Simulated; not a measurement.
## Bands, cutoff and cost in G0W0 for Cs2SnI6 (Fm-3m)

How do accuracy and time trade against each other in G0W0 on Cs2SnI6 (Fm-3m)?

Main program and level: unnamed code; G0W0 on PBE, plane waves, PAW.

Report form: the programs' logs are mostly left out.

**1. The structure**

The structure is cubic, space group Fm-3m (No. 225). Conventional cell: a = 11.628 Å, b = 11.628 Å, c = 11.628 Å, α = 90.00°, β = 90.00°, γ = 90.00°. Cs has 12 I at 4.11 Å nearest. Sn has 6 I at 2.85 Å nearest. Nearest to I lie 1 Sn at 2.85 Å and 4 Cs at 4.11 Å. Farther neighbours and most contacts between anions are not listed.

The cell and positions come from the Crystallography Open Database and are kept as given unless a step says otherwise. Spin-orbit coupling is left out unless a step names it. The default PAW set here is soft_2. Its files were made with PBE.

**2. 169 empty bands, screening to 33 eV**

Now the one-shot GW correction: screening in the RPA, then the self-energy of the levels asked for.

Contents of input.yaml:

```yaml
crystal:
  lattice:
    - [0.0, 5.8138, 5.8138]
    - [5.8138, 0.0, 5.8138]
    - [5.8138, 5.8138, 0.0]
  atoms:
    - { symbol: Cs, position: [0.25, 0.25, 0.25] }
    - { symbol: Cs, position: [0.75, 0.75, 0.75] }
    - { symbol: Sn, position: [0.0, 0.0, 0.0] }
    - { symbol: I, position: [0.75464, 0.24536, 0.24536] }
    - { symbol: I, position: [0.24536, 0.75464, 0.24536] }
    - { symbol: I, position: [0.24536, 0.75464, 0.75464] }
    - { symbol: I, position: [0.75464, 0.24536, 0.75464] }
    - { symbol: I, position: [0.24536, 0.24536, 0.75464] }
    - { symbol: I, position: [0.75464, 0.75464, 0.24536] }
kpoints:
  mp_grid: { grid: [2, 2, 2] }
hamiltonian:
  xc: pbe
scf:
  occupations: { method: fixed }
gw:
  n_empty_bands: 169
  ecut_chi: 33
  qp_bands: [v3, c3]
  qp_kpoints: band_edges
  screening: { model: contour_deformation }
```

Started as:

```sh
> dft run input.yaml --threads 3 --pin off --max-ram 64512MiB --backend cuda --events-out ev --progress --plain --runs-dir out --devices 1 --max-vram 24GiB  # rebuilt from the run's record
```

It took 8 s on 1 × NVIDIA H100 80GB HBM3 (shared by 3 runs) with 3 threads of AMD EPYC 7R13 (Zen 3), shared host; peak memory 1.3 GiB.

This step gave:

* bands summed: 236
* RPA ε∞ on this mesh (eigenvalues): 11.69, 11.69, 11.69
* plane waves in the screening matrix: 169
* q-points in the mesh: 8
* G0W0 gap on the mesh: 0.9500 eV
* k of the valence top: 0, 0, 0
* k of the conduction bottom: 0, 0, 0
* starting gap on the mesh: 0.1424 eV
* Z at the valence top: 0.6729
* Z at the conduction bottom: 0.6860
* least direct G0W0 gap on the computed points: 0.9500 eV

The gap on the mesh goes from 0.14 eV to 0.95 eV, a correction of +0.81 eV. The program marks an edge row as in doubt. Between the two edge states, bare exchange in place of the xc potential would open the gap by 6.02 eV, and correlation takes back 5.21 eV.

**3. 478 empty bands, screening to 66 eV**

Bands and screening cutoff are moved together, since each hides the error of the other.

input.yaml, as its differences from that of step 2:

```diff
@@ -22,4 +22,4 @@
 gw:
-  n_empty_bands: 169
-  ecut_chi: 33
+  n_empty_bands: 478
+  ecut_chi: 66
   qp_bands: [v3, c3]
```

Run time: 10 s. Hardware: 1 × NVIDIA H100 80GB HBM3 (shared by 3 runs) with 3 threads; peak memory 1.7 GiB; 15 s of CPU time.

Numbers from this step:

```
bands summed                                 : 545
RPA ε∞ on this mesh (eigenvalues)            : 11.54, 11.54, 11.54
plane waves in the screening matrix          : 531
q-points in the mesh                         : 8
G0W0 gap on the mesh                         : 0.9918 eV
k of the valence top                         : 0, 0, 0
k of the conduction bottom                   : 0, 0, 0
starting gap on the mesh                     : 0.1424 eV
Z at the valence top                         : 0.6684
Z at the conduction bottom                   : 0.6798
least direct G0W0 gap on the computed points : 0.9918 eV
```

Against the run with 2×2×2 mesh, 169 empty bands, screening to 33 eV, the gap moves by +0.04 eV.

**4. 1029 empty bands, screening to 110 eV**

input.yaml, as its differences from that of step 3:

```diff
@@ -22,4 +22,4 @@
 gw:
-  n_empty_bands: 478
-  ecut_chi: 66
+  n_empty_bands: 1029
+  ecut_chi: 110.0
   qp_bands: [v3, c3]
```

Elapsed: 10 s, on 1 × NVIDIA H100 80GB HBM3 (shared by 3 runs) with 3 threads; peak memory 2.6 GiB; 17 s of CPU time.

Numbers from this step:

```
bands summed                                 : 1096
RPA ε∞ on this mesh (eigenvalues)            : 11.53, 11.53, 11.53
plane waves in the screening matrix          : 965
G0W0 gap on the mesh                         : 0.9551 eV
k of the valence top                         : 0, 0, 0
k of the conduction bottom                   : 0, 0, 0
starting gap on the mesh                     : 0.1424 eV
least direct G0W0 gap on the computed points : 0.9551 eV
```

Against the run with 2×2×2 mesh, 478 empty bands, screening to 66 eV, the gap moves by −0.04 eV.

**5. Changing the frequency model: 2×2×2 mesh, 1029 empty bands, screening to 110 eV, plasmon pole**

A plasmon pole stands in for the full frequency dependence of the screening; this run shows what that costs in accuracy.

input.yaml, as its differences from that of step 4:

```diff
@@ -26,2 +26,2 @@
   qp_kpoints: band_edges
-  screening: { model: contour_deformation }
+  screening: { model: godby_needs }
```

Elapsed: 14 s, on 1 × NVIDIA H100 80GB HBM3 (shared by 3 runs) with 3 threads; peak memory 2.9 GiB; 29 s of CPU time.

Numbers from this step:

```yaml
bands_summed: 1096
plasmon_pole_fit_frequency: 21.68 eV
rpa_eps_infinity_on_this_mesh_eigenvalues: 11.53, 11.53, 11.53
plane_waves_in_the_screening_matrix: 965
g0w0_gap_on_the_mesh: 1.302 eV
k_of_the_valence_top: 0, 0, 0
k_of_the_conduction_bottom: 0, 0, 0
starting_gap_on_the_mesh: 0.1424 eV
least_direct_g0w0_gap_on_the_computed_points: 1.302 eV
```

Against the run with 2×2×2 mesh, 1029 empty bands, screening to 110 eV, the gap moves by +0.35 eV.

**6. Changing the files and raising the bands: 2×2×2 mesh, 1526 empty bands, screening to 143 eV, hard PAW files**

Other atomic data (hard PAW) test the pseudisation: the cutoff goes from 420 to 640 eV and the valence electrons from 134 to 142, which opens shells that were frozen. Bands and screening cutoff change too, so the step is no clean test of the files.

input.yaml, as its differences from that of step 5:

```diff
@@ -19,2 +19,3 @@
   xc: pbe
+  pseudopotentials: { kind: paw, source: dft }
 scf:
@@ -22,6 +23,6 @@
 gw:
-  n_empty_bands: 1029
-  ecut_chi: 110.0
+  n_empty_bands: 1526
+  ecut_chi: 143.0
   qp_bands: [v3, c3]
   qp_kpoints: band_edges
-  screening: { model: godby_needs }
+  screening: { model: contour_deformation }
```

Elapsed: 19 s, on 1 × NVIDIA H100 80GB HBM3 (shared by 3 runs) with 3 threads; peak memory 4.5 GiB; 35 s of CPU time.

This step gave:

| Property | Result |
| --- | --- |
| bands summed | 1597 |
| RPA ε∞ on this mesh (eigenvalues) | 11.55, 11.55, 11.55 |
| plane waves in the screening matrix | 1471 |
| G0W0 gap on the mesh | 0.9282 eV |
| k of the valence top | 0, 0, 0 |
| k of the conduction bottom | 0, 0, 0 |
| starting gap on the mesh | 0.1424 eV |
| least direct G0W0 gap on the computed points | 0.9282 eV |

Against the run with 2×2×2 mesh, 1029 empty bands, screening to 110 eV, the gap moves by −0.03 eV.

**7. Convergence and cost**

Times are wall times on 1 × NVIDIA H100 80GB HBM3 (shared by 3 runs) with 3 threads of AMD EPYC 7R13 (Zen 3), shared host, good to a factor of about two.

```tsv
mesh	files	frequency	bands summed	cutoff (eV)	start (eV)	G0W0 (eV)	time	host memory (GiB)
2×2×2	default PAW	contour deformation	236	33	0.142	0.950	8 s	1.3
2×2×2	default PAW	contour deformation	545	66	0.142	0.992	10 s	1.7
2×2×2	default PAW	contour deformation	1096	110	0.142	0.955	10 s	2.6
2×2×2	default PAW	plasmon pole	1096	110	0.142	1.302	14 s	2.9
2×2×2	hard PAW	contour deformation	1597	143	0.142	0.928	19 s	4.5
```

How the two edges are built up, in eV (the quasiparticle level is the starting level plus Σx plus Σc less Vxc):

```tsv
run	edge	start	Σx	Σc	Vxc	Z	QP
236 bands	valence top	4.69	-17.87	2.79	-14.87	0.67	4.48
236 bands	conduction bottom	4.83	-10.34	-2.42	-13.35	0.69	5.43
545 bands	valence top	4.69	-17.87	2.50	-14.87	0.67	4.19
545 bands	conduction bottom	4.83	-10.34	-2.67	-13.35	0.68	5.18
1096 bands	valence top	4.69	-17.87	2.34	-14.87	0.67	4.03
1096 bands	conduction bottom	4.83	-10.34	-2.87	-13.35	0.68	4.98
```

**8. Results**

- 236 bands, 33 eV: 0.950 eV
- 545 bands, 66 eV: 0.992 eV
- 1096 bands, 110 eV: 0.955 eV
- mesh and start: 2×2×2, PBE

In words: From 236 to 1096 bands the gap moves by +0.01 eV. Σc changes by −0.45 eV at the valence top and −0.45 eV at the conduction bottom, so the levels themselves move more than the gap between them. The gap turns back along the series, so no limit is drawn from it. The plasmon-pole model gives +0.35 eV against contour deformation, 43 % of the correction, and saved no time in this program. With hard PAW files and 1597 bands the gap is 0.93 eV. The 2×2×2 mesh is coarse for this cell (its supercell is 16 Å along the shortest edge). The RPA ε∞ on it, from the PBE start, is 11.53; such meshes misread the long-range screening, most where the gap is narrow. The many-body steps are scalar-relativistic: spin-orbit coupling is not in them. The program marks a band-edge row as in doubt, so the gap is less sure than its digits.

[Paths, hosts, dates, memory and timing lines, banners, echoed tables and standing remarks are left out of the program output.]

[Logs are printed without paths, hosts, clocks, repeated set-up lines and the standing remarks that a program may print on its own settings, such as how far it seeks lower states.]

[Runs of the session that timed out or met a known fault of the program may be left out.]

[Cells called generated may have been cut or substituted from an entry of the Crystallography Open Database or the Materials Project.]

[Hosts, paths, dates, database ids (printed as entryN), source tags and the programs' standing remarks are cut or masked in the printed files.]
